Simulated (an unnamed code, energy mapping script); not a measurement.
# Spin model of CrSBr from collinear orders, part 2 of 2

Aim: the exchange couplings of CrSBr from the energies of a few collinear orders, and the ordering temperature that they give.

LDA; plane waves, collinear spin, no spin–orbit coupling.

So far. Step 5 (Parallel start in cell B (6 atoms)): The run ends ferromagnetic. For each magnetic atom its energy differs from the parallel run of the first cell by 0.23 meV, an error that one common reference would have brought in. Step 6 (Run 5 (compensated +−; cell B, 6 atoms)): The run ends antiferromagnetic, 62.81 meV a magnetic atom above the parallel order of its cell.

In doubt: warnings of the run leave room for a lower electronic state (steps 8, 9), so energies may not be the lowest and differences between runs may mislead.

### Step 7. Parallel start in cell C (12 atoms)

A new cell needs its own zero of energy.

Input file input.yaml:

```yaml
crystal:
  lattice:
    - [-3.54045614, 0.0, 0.0]
    - [0.0, -9.5109437, 0.0]
    - [0.0, 4.75547185, 8.39404235]
  atoms:
    - { symbol: Cr, position: [0.5, 0.9393717, 0.8787434], spin: 3.0 }
    - { symbol: Cr, position: [0.5, 0.4393717, 0.8787434], spin: 3.0 }
    - { symbol: Cr, position: [0.0, 0.3106283, 0.1212566], spin: 3.0 }
    - { symbol: Cr, position: [0.0, 0.8106283, 0.1212566], spin: 3.0 }
    - { symbol: S, position: [0.5, 0.714750715, 0.92950143] }
    - { symbol: S, position: [0.5, 0.214750715, 0.92950143] }
    - { symbol: S, position: [0.0, 0.535249285, 0.07049857] }
    - { symbol: S, position: [0.0, 0.035249285, 0.07049857] }
    - { symbol: Br, position: [0.0, 0.83297893, 0.66595786] }
    - { symbol: Br, position: [0.0, 0.33297893, 0.66595786] }
    - { symbol: Br, position: [0.5, 0.41702107, 0.33404214] }
    - { symbol: Br, position: [0.5, 0.91702107, 0.33404214] }
magnetization:
  spin_polarized: true
kpoints:
  mp_grid: { grid: [7, 3, 3] }
hamiltonian:
  xc: lda
scf:
  occupations: { method: fermi_dirac, width: 0.05 }
output:
  eigenvalues: true
```

On the command line:

```
dft run input.yaml --threads 4 --pin off --max-ram 14336MiB --backend cpu --events-out ev --progress --plain --runs-dir out
```

Numbers of over 12 decimals in the logs are rounded to 6 here.

The log of the run:

```text
[...]
Crystal: 12 atoms, lattice volume = 282.653 Å³
Basis set: ecut = 420 eV, 5477 PW (Γ)
Bands: 72, of which v1, the nominal top of the filled ones, is band 54 counted from 1 (53 counted from 0)
Symmetry: 16 space group operations
[...]
k-points: 16 of 63
[...]
Starting moments: Σ|m| = 12 μB on 4 of 12 sites
[...]
k-point 0 ↑: bands = [... 50 lower, 4.2784, 4.4280, 4.4363, 4.5920, 4.8666, 4.8666, 4.9218, 4.9218, ... 14 higher]
  k-point 1 ↑: bands = [... 50 lower, 4.2525, 4.3740, 4.4362, 4.5191, 4.8696, 4.8696, 4.9918, 5.0041, ... 14 higher]
  k-point 2 ↑: bands = [... 50 lower, 4.5205, 4.5371, 4.5610, 4.7128, 4.7337, 4.8040, 4.8472, 4.8683, ... 14 higher]
  k-point 15 ↓: bands = [... 50 lower, 6.5501, 6.5893, 7.0683, 7.1936, 7.1994, 7.2611, 7.2634, 7.3204, ... 14 higher]
[key lines of the parts left out:]
SCF converged after 15 iterations
Magnetization: 12.0000 μB (60.0000 up, 48.0000 down)
Free energy (F): -27553.077659 eV
Fermi energy:    5.502206 eV
```

Wall time 24 s (4 threads of Arm Neoverse V1, shared host); peak memory 1.1 GiB; 91 s of CPU time.

The run ends ferromagnetic. For each magnetic atom its energy differs from the parallel run of the first cell by 0.24 meV, an error that one common reference would have brought in.

### Step 8. Compensated +−+− start in cell C (12 atoms)

This order reverses 0 of the 2 neighbours at 3.54 Å, 2 of the 4 neighbours at 3.60 Å and 2 of the 2 neighbours at 4.75 Å, counted for an average magnetic atom.

input.yaml: that of step 7 with these lines changed.

```diff
@@ -7,5 +7,5 @@
     - { symbol: Cr, position: [0.5, 0.9393717, 0.8787434], spin: 3.0 }
-    - { symbol: Cr, position: [0.5, 0.4393717, 0.8787434], spin: 3.0 }
+    - { symbol: Cr, position: [0.5, 0.4393717, 0.8787434], spin: -3.0 }
     - { symbol: Cr, position: [0.0, 0.3106283, 0.1212566], spin: 3.0 }
-    - { symbol: Cr, position: [0.0, 0.8106283, 0.1212566], spin: 3.0 }
+    - { symbol: Cr, position: [0.0, 0.8106283, 0.1212566], spin: -3.0 }
     - { symbol: S, position: [0.5, 0.714750715, 0.92950143] }
```

The log of the run:

```text
[...]
Crystal: 12 atoms, lattice volume = 282.653 Å³
Basis set: ecut = 420 eV, 5477 PW (Γ)
Bands: 72, of which v1, the nominal top of the filled ones, is band 54 counted from 1 (53 counted from 0)
Symmetry: 4 space group operations
[...]
k-points: 20 of 63
[...]
Starting moments: Σ|m| = 12 μB on 4 of 12 sites
[...]
k-point 0 ↑: bands = [... 50 lower, 4.6265, 4.7510, 5.0690, 5.0967, 6.0323, 6.2390, 6.4811, 6.5418, ... 14 higher]
  k-point 1 ↑: bands = [... 50 lower, 4.5707, 4.7458, 5.0021, 5.2311, 6.0287, 6.2698, 6.5194, 6.5542, ... 14 higher]
  k-point 2 ↑: bands = [... 50 lower, 4.6760, 4.8731, 4.8909, 5.0303, 6.0932, 6.4239, 6.4575, 6.5512, ... 14 higher]
  k-point 19 ↓: bands = [... 50 lower, 4.6763, 4.7037, 4.8484, 4.8653, 6.0677, 6.1241, 6.7961, 6.8755, ... 14 higher]
[key lines of the parts left out:]
SCF converged after 16 iterations
Magnetization: 0.0000 μB (54.0000 up, 54.0000 down)
Free energy (F): -27552.848724 eV
Fermi energy:    5.602725 eV
```

Elapsed: 20 s, on 4 threads; peak memory 1.1 GiB; 77 s of CPU time.

The run ends antiferromagnetic, 56.63 meV a magnetic atom above the parallel order of its cell.

### Step 9. Run 8 (uncompensated +++−; cell C, 12 atoms)

This order reverses 0 of the 2 neighbours at 3.54 Å, 2 of the 4 neighbours at 3.60 Å and 1 of the 2 neighbours at 4.75 Å, counted for an average magnetic atom.

input.yaml: that of step 8 with these lines changed.

```diff
@@ -7,3 +7,3 @@
     - { symbol: Cr, position: [0.5, 0.9393717, 0.8787434], spin: 3.0 }
-    - { symbol: Cr, position: [0.5, 0.4393717, 0.8787434], spin: -3.0 }
+    - { symbol: Cr, position: [0.5, 0.4393717, 0.8787434], spin: 3.0 }
     - { symbol: Cr, position: [0.0, 0.3106283, 0.1212566], spin: 3.0 }
```

The log of the run:

```text
[...]
Crystal: 12 atoms, lattice volume = 282.653 Å³
Basis set: ecut = 420 eV, 5477 PW (Γ)
Bands: 72, of which v1, the nominal top of the filled ones, is band 54 counted from 1 (53 counted from 0)
Symmetry: 4 space group operations
[...]
k-points: 16 of 63 (time reversal used)
[...]
Starting moments: Σ|m| = 12 μB on 4 of 12 sites
[...]
k-point 0 ↑: bands = [... 50 lower, 4.4680, 4.6189, 4.6431, 4.8672, 4.9629, 5.1111, 5.2342, 5.6634, ... 14 higher]
  k-point 1 ↑: bands = [... 50 lower, 4.4045, 4.5521, 4.6440, 4.9650, 4.9655, 5.0162, 5.3487, 5.6432, ... 14 higher]
  k-point 2 ↑: bands = [... 50 lower, 4.6005, 4.6334, 4.7419, 4.8276, 4.8576, 4.9310, 5.0195, 6.1313, ... 14 higher]
  k-point 15 ↓: bands = [... 50 lower, 4.8579, 6.0779, 6.2728, 6.5676, 6.9436, 7.0716, 7.0889, 7.1640, ... 14 higher]
[key lines of the parts left out:]
SCF converged after 17 iterations
Magnetization: 6.0001 μB (57.0001 up, 50.9999 down)
Free energy (F): -27552.900287 eV
Fermi energy:    5.474002 eV
```

Run time: 35 s. Hardware: 4 threads; peak memory 1 GiB.

The run ends ferrimagnetic, 43.97 meV a magnetic atom above the parallel order of its cell.

### Step 10. From energies to couplings

Each energy difference is a sum of couplings weighted by the pairs that the order reverses. A few near shells are fitted to the differences by least squares. Energies are those extrapolated to zero occupation width, not the free energies F.

The orders that converged (zero: parallel moments in the same cell):

```
                       order  atoms  energy (meV a magnetic atom)  moments (μB)  moments kept as typed  opposed neighbours at 3.54, 3.60, 4.75 Å
          parallel in cell A     12                          0.00          2.69                    yes                                   0, 0, 0
  compensated +−+− in cell A     12                         46.75          2.59                    yes                                   2, 2, 0
uncompensated +++− in cell A     12                         39.16  2.55 to 2.65                    yes                                   1, 2, 0
          parallel in cell B      6                          0.00          2.69                    yes                                   0, 0, 0
    compensated +− in cell B      6                         62.81          2.61                    yes                                   0, 4, 0
          parallel in cell C     12                          0.00          2.69                    yes                                   0, 0, 0
  compensated +−+− in cell C     12                         56.63          2.63                    yes                                   0, 2, 2
uncompensated +++− in cell C     12                         43.97  2.59 to 2.67                    yes                                   0, 2, 1
```

The Heisenberg fit (each pair counts twice, positive J is ferromagnetic):

```csv
pair,distance (Å),neighbours,J (meV)
Cr–Cr,3.54,2,3.84
Cr–Cr,3.60,4,7.85
Cr–Cr,4.75,2,6.30
```

These orders cannot tell some unfitted shells from fitted ones: the value at 3.54 Å holds J(3.54) + 2 J(5.93), the value at 3.60 Å holds J(3.60) + J(6.16) + J(7.02) and the value at 4.75 Å holds J(4.75) + 2 J(5.93); other unfitted shells add to the values wholly or in part. No temperature is drawn.

### Step 11. Beside the first set of runs

The first set of orders, under PBE+U (3.5 eV), took 17 min of CPU time summed over its finished orders (seed run apart), these 14 min.

| quantity | this set | first set |
| --- | --- | --- |
| J at 3.54 Å, meV | 3.84 | 7.08 |
| J at 3.60 Å, meV | 7.85 | 7.64 |
| J at 4.75 Å, meV | 6.30 | 2.16 |

The coupling that led in the first set goes from 7.64 to 7.85 meV.

### Step 12. Outcome

```json
{
  "lowest order tried": "parallel",
  "largest fitted value (a combination of shells), Cr–Cr at 3.60 Å": "7.85 meV"
}
```

**Reading.** Of the orders tried, CrSBr prefers parallel moments under LDA. How the layers stack magnetically is not fixed by these couplings. The coupling at 3.60 Å is 1.0 times that of the first set, at 0.82 times the CPU time. The largest fitted value is 7.9 meV, at 3.60 Å. It is a combination of shells that these orders cannot split, so neither its size nor its sign can be laid on that pair alone. The orders also reverse pairs at 5.93, 6.16 and 7.02 Å, which are not fitted, so the fitted values hold their part too. No fitted order reverses the pairs at 7.08 Å, so their coupling is unknown and is set to zero in the model. The 5 differences hold only 3 independent equations for a pair model, so the fit of 3 couplings has none to spare and its small miss tests the pair form alone. In the fitted orders moments change by up to 5.2 % against the parallel run of the same cell, so the mapping is rough. With a near shell that the orders cannot separate, no temperature is given.

[Logs and program files are shortened in this print: banners, set-up blocks, solver, clock and traceback lines can be left out without a mark of their own.]

[Logs are printed without paths, hosts, clocks, repeated set-up lines and the standing remarks that a program may print on its own settings, such as how far it seeks lower states.]

[Hosts, paths, dates, database ids (printed as entryN), source tags and the programs' standing remarks are cut or masked in the printed files.]

[Where a cell is said to come from a database of computed structures, the database is the Materials Project.]
